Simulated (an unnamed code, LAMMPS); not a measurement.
# A ladder of settings on free surface of ionic liquid triethylsulfonium formate with water at 440 K (81 atoms)

One fixed geometry of free surface of ionic liquid triethylsulfonium formate with water at 440 K (81 atoms) is solved on a ladder of settings. A setting counts as converged where the r.m.s. difference of forces stays under 1 % of the r.m.s. force.

Program: the unnamed code. Level of theory: Kohn-Sham DFT, PBE+D3(BJ), PAW (set soft_2), plane waves. Results are calculated unless marked as measured.

### 1. Starting point

The cell holds 81 atoms: 21 C, 3 S, 50 H and 7 O. Cell: a = 8.824 Å, b = 8.824 Å, c = 21.677 Å, α = 90.0°, β = 90.0°, γ = 90.0°. 3 triethylsulfonium, 3 formate, 1 H2O placed at random, at 0.933 g/cm³, as a film with 10 Å of vacuum; overlaps pushed apart, then 10 ps at 490 K with MMFF94 bonds, angles, torsions, charges and radii (Halgren, J. Comput. Chem. 17, 490 (1996)) in harmonic and 12-6 forms; SPC/E water (Berendsen, Grigera and Straatsma, J. Phys. Chem. 91, 6269 (1987)); charges of ions scaled by 0.8. Snapshot after 30 ps at 440 K and fixed volume. Vacuum lies along c.

What the set-up can't give: The network of contacts between molecules at the start is that of the classical potential that made the cell, and needn't be the one that DFT or experiment would give. Only the Γ point is sampled in the main run, in a cell whose shortest periodic width is 9 Å.

### 2. How the cell was made

A classical potential supplies the starting structure, since it reaches far longer times than DFT.

This step: classical MD, MMFF94 bonds, angles, torsions, charges and radii (Halgren, J. Comput. Chem. 17, 490 (1996)) in harmonic and 12-6 forms; SPC/E water (Berendsen, Grigera and Straatsma, J. Phys. Chem. 91, 6269 (1987)); charges of ions scaled by 0.8 (LAMMPS 22 Jul 2025 - Update 4).

The input, in.lmp:

```
# free surface of ionic liquid triethylsulfonium formate with water
units real
atom_style full
boundary p p p
bond_style harmonic
angle_style harmonic
dihedral_style opls
improper_style harmonic
special_bonds lj 0 0 0.5 coul 0 0 0.75
read_data data.lmp
neigh_modify delay 0 every 1 check yes one 4000
comm_modify cutoff 12.0
timestep 0.5
thermo_style custom step time temp pe press density
thermo_modify norm yes
# push overlapping molecules apart
pair_style soft 2.6
pair_coeff * * 0.0
variable a equal ramp(1,60)
fix ad all adapt 1 pair soft a * * v_a
velocity all create 490 229674 mom yes dist gaussian
fix lim all nve/limit 0.03
fix lan all langevin 490 490 50 229675 zero yes
thermo 1000
run 3000 post no
unfix ad
pair_style lj/cut/coul/long 7.9
pair_modify mix arithmetic
pair_coeff 1 1 0.0678 3.3680   # C
pair_coeff 2 2 0.2681 3.6400   # S
pair_coeff 3 3 0.0216 2.5400   # H
pair_coeff 4 4 0.0763 3.0960   # O
pair_coeff 5 5 0.0678 3.4070   # C
pair_coeff 6 6 0.1553 3.1660   # O
# [... 20 lines left out ...]
compute msd all msd com yes
thermo 7500
fix md all nvt temp 440 440 100
run 30000 post no
print "== T440: mean square displacement over the hold $(c_msd[4]:%.2f) A^2"
unfix md
uncompute msd
write_dump all custom T440.dump id type xs ys zs modify sort id
```

Started as:

```bash
> lmp -in in.lmp -log none -nocite
```

Numbers of over 12 decimals in the logs are rounded to 6 here.

Log:

```text
LAMMPS (22 Jul 2025 - Update 4)
Reading data file ...
  orthogonal box = (0 0 0) to (8.82358 8.82358 21.67701)
  81 atoms
  orthogonal box = (0 0 0) to (8.82358 8.82358 21.67701)
  74 bonds
  127 angles
  135 dihedrals
  3 impropers
WARNING: Bond/angle/dihedral extent > half of periodic box length
   Step          Time           Temp          PotEng         Press         Density
         0   0              490            0.061600792    2674.0479      0.50259055
      1000   500            451.79757      1.2647231      4842.6507      0.50259055
      2000   1000           414.87371      1.4633279     -613.25097      0.50259055
      3000   1500           456.56498      1.4634371     -1361.1785      0.50259055
WARNING: Bond/angle/dihedral extent > half of periodic box length
PPPM initialization ...
WARNING: System is not charge neutral, net charge = 3e-05
  G vector (1/distance) = 0.31014016
  grid = 5 5 10
  estimated relative force accuracy = 5.0826188e-05
WARNING: Bond/angle/dihedral extent > half of periodic box length
   Step          Time           Temp          PotEng         Press         Density
[... 18 lines left out ...]
WARNING: Bond/angle/dihedral extent > half of periodic box length
   Step          Time           Temp          PotEng         Press         Density
      2000   1000           464.39531     -0.3903557      1118.2076      0.50259055
[... 5 lines left out ...]
WARNING: Bond/angle/dihedral extent > half of periodic box length
WARNING: Bond/angle/dihedral extent > half of periodic box length
   Step          Time           Temp          PotEng         Press         Density
[... 4 lines left out ...]
WARNING: Bond/angle/dihedral extent > half of periodic box length
WARNING: Bond/angle/dihedral extent > half of periodic box length
   Step          Time           Temp          PotEng         Press         Density
[... 2 lines left out ...]
     30000   29000          389.30957     -0.61353513    -4890.9326      0.50259055
     37500   36500          487.28172     -0.64310573     362.24362      0.50259055
     45000   44000          482.10737     -0.5797401      10145.914      0.50259055
     47000   46000          411.38395     -0.67471654    -1671.9447      0.50259055
WARNING: Bond/angle/dihedral extent > half of periodic box length
== T440: mean square displacement over the hold 204.93 A^2
```

The input also reads data.lmp (atoms, bonds and types; not printed here).

### 3. Plane-wave single point

The first run fixes the reference, at a cutoff of 420 eV.

The input, input.yaml:

```yaml
crystal:
  lattice:
    - [8.82358, 0.0, 0.0]
    - [0.0, 8.82358, 0.0]
    - [0.0, 0.0, 21.67701]
  atoms:
    - { symbol: C, position: [0.81628, 0.3204, 0.2767] }
    - { symbol: C, position: [0.87872, 0.15552, 0.27204] }
    - { symbol: S, position: [0.78304, 0.03546, 0.32718] }
    - { symbol: C, position: [0.60864, 0.04319, 0.27979] }
    - { symbol: C, position: [0.48856, 0.95495, 0.32061] }
    - { symbol: C, position: [0.85253, 0.83761, 0.29985] }
    - { symbol: C, position: [0.84163, 0.71838, 0.34979] }
    - { symbol: H, position: [0.9141, 0.4042, 0.26404] }
    - { symbol: H, position: [0.7292, 0.33785, 0.23968] }
    - { symbol: H, position: [0.78176, 0.34873, 0.32369] }
    - { symbol: H, position: [0.87486, 0.10245, 0.22577] }
    - { symbol: H, position: [0.99072, 0.13983, 0.29039] }
    - { symbol: H, position: [0.61871, 0.98504, 0.23391] }
    - { symbol: H, position: [0.58123, 0.16069, 0.26891] }
    - { symbol: H, position: [0.47114, 0.01284, 0.36307] }
    - { symbol: H, position: [0.53089, 0.85062, 0.32805] }
    - { symbol: H, position: [0.385, 0.94183, 0.29518] }
    - { symbol: H, position: [0.82526, 0.82153, 0.25388] }
    - { symbol: H, position: [0.97115, 0.87069, 0.29307] }
    - { symbol: H, position: [0.88812, 0.75775, 0.39188] }
    - { symbol: H, position: [0.8995, 0.61665, 0.33893] }
    - { symbol: H, position: [0.72728, 0.68989, 0.35628] }
    - { symbol: C, position: [0.26055, 0.25435, 0.19292] }
    - { symbol: C, position: [0.15843, 0.23409, 0.14146] }
    - { symbol: S, position: [0.17022, 0.37312, 0.07982] }
    - { symbol: C, position: [0.0107, 0.29325, 0.03249] }
    - { symbol: C, position: [0.87381, 0.36557, 0.06351] }
    - { symbol: C, position: [0.32405, 0.26858, 0.03404] }
    - { symbol: C, position: [0.47635, 0.33809, 0.04426] }
    - { symbol: H, position: [0.24264, 0.36703, 0.21232] }
    - { symbol: H, position: [0.37806, 0.23424, 0.1737] }
    - { symbol: H, position: [0.2397, 0.18264, 0.23207] }
    - { symbol: H, position: [0.05116, 0.25692, 0.16269] }
    - { symbol: H, position: [0.17211, 0.12596, 0.12117] }
    - { symbol: H, position: [0.03057, 0.32842, 0.98297] }
    - { symbol: H, position: [0.00839, 0.17279, 0.03731] }
    - { symbol: H, position: [0.89165, 0.48541, 0.06909] }
    - { symbol: H, position: [0.78132, 0.33749, 0.03088] }
    - { symbol: H, position: [0.86058, 0.29316, 0.10297] }
    - { symbol: H, position: [0.34239, 0.14809, 0.04933] }
    - { symbol: H, position: [0.2977, 0.28956, 0.98393] }
    - { symbol: H, position: [0.47293, 0.45982, 0.04379] }
    - { symbol: H, position: [0.52707, 0.29431, 0.08397] }
    - { symbol: H, position: [0.53865, 0.30058, 0.00263] }
    - { symbol: C, position: [0.74086, 0.69897, 0.91333] }
    - { symbol: C, position: [0.58044, 0.76273, 0.92386] }
    - { symbol: S, position: [0.44074, 0.62002, 0.92037] }
    - { symbol: C, position: [0.30128, 0.75223, 0.95234] }
    - { symbol: C, position: [0.14916, 0.67213, 0.94346] }
    - { symbol: C, position: [0.38594, 0.64074, 0.83988] }
    - { symbol: C, position: [0.49992, 0.55753, 0.80075] }
    - { symbol: H, position: [0.81599, 0.79224, 0.92009] }
    - { symbol: H, position: [0.75727, 0.64536, 0.8673] }
    - { symbol: H, position: [0.75266, 0.62789, 0.95548] }
    - { symbol: H, position: [0.56617, 0.81898, 0.9684] }
    - { symbol: H, position: [0.56927, 0.8476, 0.89016] }
    - { symbol: H, position: [0.30388, 0.76876, 0.00209] }
    - { symbol: H, position: [0.30031, 0.86203, 0.92676] }
    - { symbol: H, position: [0.06318, 0.73692, 0.97102] }
    - { symbol: H, position: [0.10356, 0.69356, 0.8983] }
    - { symbol: H, position: [0.15162, 0.55066, 0.95929] }
    - { symbol: H, position: [0.37828, 0.76156, 0.83212] }
    - { symbol: H, position: [0.27137, 0.58112, 0.83735] }
    - { symbol: H, position: [0.46554, 0.54221, 0.75302] }
    - { symbol: H, position: [0.51871, 0.45062, 0.82347] }
    - { symbol: H, position: [0.60112, 0.63023, 0.79723] }
    - { symbol: O, position: [0.84308, 0.96614, 0.11937] }
    - { symbol: C, position: [0.8474, 0.86406, 0.08195] }
    - { symbol: O, position: [0.75663, 0.75621, 0.07555] }
    - { symbol: H, position: [0.96668, 0.85721, 0.05544] }
    - { symbol: O, position: [0.35748, 0.72814, 0.16706] }
    - { symbol: C, position: [0.23459, 0.75352, 0.19234] }
    - { symbol: O, position: [0.1748, 0.69483, 0.24186] }
    - { symbol: H, position: [0.16156, 0.85461, 0.1737] }
    - { symbol: O, position: [0.89089, 0.16393, 0.88024] }
    - { symbol: C, position: [0.01336, 0.09863, 0.86617] }
    - { symbol: O, position: [0.04997, 0.95563, 0.85207] }
    - { symbol: H, position: [0.10896, 0.18459, 0.86586] }
    - { symbol: O, position: [0.63458, 0.6284, 0.16575] }
    - { symbol: H, position: [0.69648, 0.68059, 0.13347] }
    - { symbol: H, position: [0.52447, 0.64541, 0.1573] }
kpoints:
  mp_grid: { grid: [1, 1, 1] }
hamiltonian:
  xc: pbe
  dispersion: d3bj
scf:
  occupations: { method: fermi_dirac, width: 0.025 }
output:
  forces: true
  populations: intrinsic
  dos:
    method: { smearing: { sigma: 0.1 } }
    de: 0.1
    projected: { site_lists: { C: [C], H: [H], O: [O], S: [S] } }
  eigenvalues: true
  bader: true
  write_density: true
  write_potential: true
  volumetric_format: npy
```

Started as:

```bash
> dft run input.yaml --threads 8 --pin off --max-ram 15872MiB --backend cpu --events-out ev --progress --plain --runs-dir out
```

Log:

```text
Engine: dft, aarch64-unknown-linux-gnu
Pseudopotentials: kind: paw
Pseudopotential: C, paw, valence charge 4, recommended cutoff 420 eV (normal), C.paw
Pseudopotential: S, paw, valence charge 6, recommended cutoff 420 eV (normal), S.paw
Pseudopotential: H, paw, valence charge 1, recommended cutoff 420 eV (normal), H.paw
Pseudopotential: O, paw, valence charge 6, recommended cutoff 420 eV (normal), O.paw
Functional definition: PBE
  parameter kappa = 0.804
  parameter beta = 0.066725
  exchange = pbe_x(kappa = kappa, mu = beta*pi^2/3)
  correlation = pbe_c(beta = beta)
Crystal: 81 atoms, lattice volume = 1687.676 Å³
Basis set: ecut = 420 eV, 32905 PW (Γ), exchange–correlation on 120×120×300 points (8 copies of the dense FFT grid, shifted against one another)
Bands: 178, of which v1, the nominal top of the filled ones, is band 97 counted from 1 (96 counted from 0)
Symmetry: 1 space group operations
Space group: P1 (ITA 1), of the structure as read, at distance tolerance 1.2e-4 Å
k-points: 1
Non-local potential: C, projectors of the file, l = 0: 2, l = 1: 2, l = 2: 1
Non-local potential: S, projectors of the file, l = 0: 2, l = 1: 2, l = 2: 2
Non-local potential: H, projectors of the file, l = 0: 2, l = 1: 1
Non-local potential: O, projectors of the file, l = 0: 2, l = 1: 2, l = 2: 1
PAW form: soft (Blöchl's): semilocal exchange-correlation on the pseudo side does not see the compensation charge
PAW one-centre angular grid: C, 110 points (default); XC on 64 Gauss nodes
PAW one-centre angular grid: S, 110 points (default); XC on 64 Gauss nodes
PAW one-centre angular grid: H, 110 points (default); XC on 64 Gauss nodes
PAW one-centre angular grid: O, 110 points (default); XC on 64 Gauss nodes
Initial density: superposition of atomic densities (neutral atoms: chi_scale 0, normalization atom), corrected by the library's trained network
Initial wavefunctions: pseudopotential atomic-orbital guess
Functional: x = pbe(κ = 0.804, μ = 0.219515), c = pbe(β = 0.066725)
SCF iter   1: F=—  HF=-12745.753422 eV  |F-HF|=—  |Δ(HF+E_count)|=         —  Δρ=7.85e-3  dr2=2.62e0  ethr=1.77e-3  ⟨swp⟩=6.0  Hψ=860  notcnv=0  defer=35
preconditioner: auto → Resta (q_TF=auto, 1.902 Å⁻¹)  ε∞=1.8  [insulator: Δε(μ)=3.253 eV  Ē_g=13.304 eV  σ=0.025 eV  W_gap=1.00  n_scr=200 (ndim 8)  ℏωp=12.1 eV  f_vac=0.523  D(μ)=0.00/eV (n_scr^D=0)  ε∞_Penn≈1.8  vacuum switching on, ρ_ref=1.3e-2 e/Å³]
SCF iter   2: F=—  HF=-12744.797905 eV  |F-HF|=—  |Δ(HF+E_count)|=   9.56e-1  Δρ=5.02e-3  dr2=4.40e-1  ethr=1.35e-3  ⟨swp⟩=2.0  Hψ=306  notcnv=0  defer=75
SCF iter   3: F=—  HF=-12744.673983 eV  |F-HF|=—  |Δ(HF+E_count)|=   1.24e-1  Δρ=2.34e-3  dr2=1.36e-1  ethr=2.27e-4  ⟨swp⟩=3.0  Hψ=309  notcnv=0  defer=74
SCF iter   4: F=—  HF=-12744.643476 eV  |F-HF|=—  |Δ(HF+E_count)|=   3.05e-2  Δρ=1.56e-3  dr2=4.08e-2  ethr=7.00e-5  ⟨swp⟩=3.0  Hψ=209  notcnv=0  defer=74
SCF iter   5: F=—  HF=-12744.637388 eV  |F-HF|=—  |Δ(HF+E_count)|=   6.09e-3  Δρ=5.97e-4  dr2=5.19e-3  ethr=2.10e-5  ⟨swp⟩=3.0  Hψ=310  notcnv=0  defer=74
SCF iter   6: F=—  HF=-12744.636920 eV  |F-HF|=—  |Δ(HF+E_count)|=   4.68e-4  Δρ=1.72e-4  dr2=3.08e-4  ethr=2.68e-6  ⟨swp⟩=2.0  Hψ=206  notcnv=0  defer=74
SCF iter   7: F=—  HF=-12744.637095 eV  |F-HF|=—  |Δ(HF+E_count)|=   1.75e-4  Δρ=7.43e-5  dr2=7.66e-5  ethr=1.59e-7  ⟨swp⟩=2.0  Hψ=201  notcnv=0  defer=74
SCF iter   8: F=—  HF=-12744.637204 eV  |F-HF|=—  |Δ(HF+E_count)|=   1.09e-4  Δρ=2.14e-5  dr2=5.57e-6  ethr=3.95e-8  ⟨swp⟩=2.0  Hψ=201  notcnv=0  defer=74
SCF iter   9: F=—  HF=-12744.637206 eV  |F-HF|=—  |Δ(HF+E_count)|=   2.08e-6  Δρ=9.39e-6  dr2=1.05e-6  ethr=2.87e-9  ⟨swp⟩=2.0  Hψ=201  notcnv=0  defer=74
SCF iter  10: F=—  HF=-12744.637207 eV  |F-HF|=—  |Δ(HF+E_count)|=   4.26e-7  Δρ=3.33e-6  dr2=1.30e-7  ethr=5.42e-10  ⟨swp⟩=2.0  Hψ=200  notcnv=0  defer=74
SCF iter  11: F=-12744.637207 eV  HF=-12744.637207 eV  |F-HF|=1.79e-8  |Δ(HF+E_count)|=   5.17e-8  Δρ=1.71e-6  dr2=4.26e-8  ethr=5.15e-11  ⟨swp⟩=26.0  Hψ=1714  notcnv=0
SCF 1 converged in 11 iterations: F = -12744.637207 eV  dr2 = 4.26e-8
  greatest PAW one-centre occupation: 0.874 electrons in one spin orbital (limit 2), on the O atom at site 66 (counted from 0), in its partial waves of l = 0
WARN: The output density's exchange-correlation potential varies sharply where the density is thin. Do not read a vacuum level from v_tot or v_xc, or from such a field of the output density. On a cell that repeats whose density bears no net charge and no dipole along the vacuum's axis use v_es (v_loc + v_h of the components); [...]
SCF converged after 11 iterations
Free energy (F): -12744.637207 eV
Harris-Foulkes:  -12744.637207 eV  (|F-HF|=1.79e-8)
Internal energy: -12744.637207 eV  (E = F + TS)
E sigma→0 (E₀):  -12744.637207 eV
Fermi energy:    -0.773841 eV
--- Per-component energies (eV) ---
  E_band       = -1905.907648
  E_kinetic    = 4146.257591
  E_local      = -43330.842136  (includes V_loc(G=0)·N_el)
  E_nonlocal   = 1078.860904
  E_hartree    = 19693.285848
  E_xc         = -2261.359322
  E_vxc        = -2742.015180  (∫ρ·V_xc dr)
  E_paw        = -5023.313558  (= ΣΔE_a)
  E_vpaw       = -444.687296  (= ΣTr[D̂ρ^β])
  E_aug_tail   = -0.050749  (compensation charges beyond the density's cutoff)
  E_ewald      = 12955.694444
  E_disp       = -3.170228  (pairwise vdW)
  E_smearing   = -0.000000  (= −TS)
  E_closure    = 0.000000  (closes the sum)
  Σ components = -12744.637207   (vs F -12744.637207, Δ=0.00e0)
--- Forces (eV/Å), atoms counted from 1 ---
  atom   1  C      1.84858248     0.36838558    -1.73867651
  atom   2  C      0.39460479     0.50353622     0.35049232
  atom   3  S     -1.26028609    -1.28888632    -2.64251820
  atom   4  C     -1.71689668    -1.58554817     0.91768046
  atom   5  C      0.07263158     3.57370107    -2.19896534
  atom   6  C      2.35175473     1.77237385     2.48061486
  atom   7  C     -0.33823439     1.02976098    -1.05176384
  atom   8  H     -1.29715417    -1.15349248     0.39361772
  atom   9  H      0.26978876     0.16376464     0.94013983
  atom  10  H     -0.36072036     0.08281935    -0.02196414
  atom  11  H     -0.23213956     0.10383157     0.23499469
  atom  12  H      1.18049508     0.55623425    -0.13721074
  atom  13  H      0.64211018     0.06089661     0.75220449
  atom  14  H     -0.06250385     0.22009427     0.50643006
[...]
atom  80  H     -0.80942827    -0.04388403     0.08510651
  atom  81  H      1.02133360     0.25407802     0.34104893
  max |Σ_I F_I| component: 4.17e-5 eV/Å
--- Band table (eV) ---
  k-point 0: bands = ["-22.6806", "-21.9947", "-21.2142", "-20.6159", [... 162 levels ...], "6.0009", "6.0153", "6.0729", "6.1812", "6.2529", "6.3333", "6.3980", "6.4339", "6.4721", "6.4827", "6.5161", "6.5908"]
--- intrinsic populations: 81 sites ---
  site symbol       q [e]
     0      C      4.5206
     1      C      4.4243
     2      S      5.3373
[...]
80      H      0.6307
  spilling = -0.000000 (of n_electrons = 194.000000)
--- Bader charges: 81 sites ---
  site symbol  charge [e]  shift [e]
     0      C     -0.0865     0.0219
     1      C     -0.1234     0.0201
     2      S      0.2777     0.0025
[...]
80      H      0.6031     0.0018
  estimated error of the sums over rays = 2.9e-4 e
```

The job ended after 2.3 min (8 threads of Arm Neoverse V2, shared host; peak memory 1.5 GiB).

The column dr2 measures how far the density is from self-consistency, as an energy; F and HF (Harris–Foulkes) agree once it is small.

The program notes that the exchange-correlation potential is rough where the density is thin.

Numbers from this run:

```
free energy                                      : -12744.6372 eV
free energy per atom                             : -157.3412 eV/atom
SCF cycles                                       : 11
r.m.s. force component                           : 1.034 eV/Å
longest force                                    : 4.197 eV/Å
Fermi energy                                     : -0.7738 eV
gap (highest filled to lowest empty level) : 1.414 eV
```

The r.m.s. force component of 1.0 eV/Å sets the scale for the differences below.

(Continued in part 2 of 3.)

[Logs are printed without paths, hosts, clocks, repeated set-up lines and the standing remarks that a program may print on its own settings, such as how far it seeks lower states.]

[Hosts, paths, dates, database ids (printed as entryN), source tags and the programs' standing remarks are cut or masked in the printed files.]

[The MMFF94 radii named for the starting cell were scaled by 0.96; in molecules described by MMFF94, hydrogen bound to N, O or S took a small fixed 12-6 site in their place.]
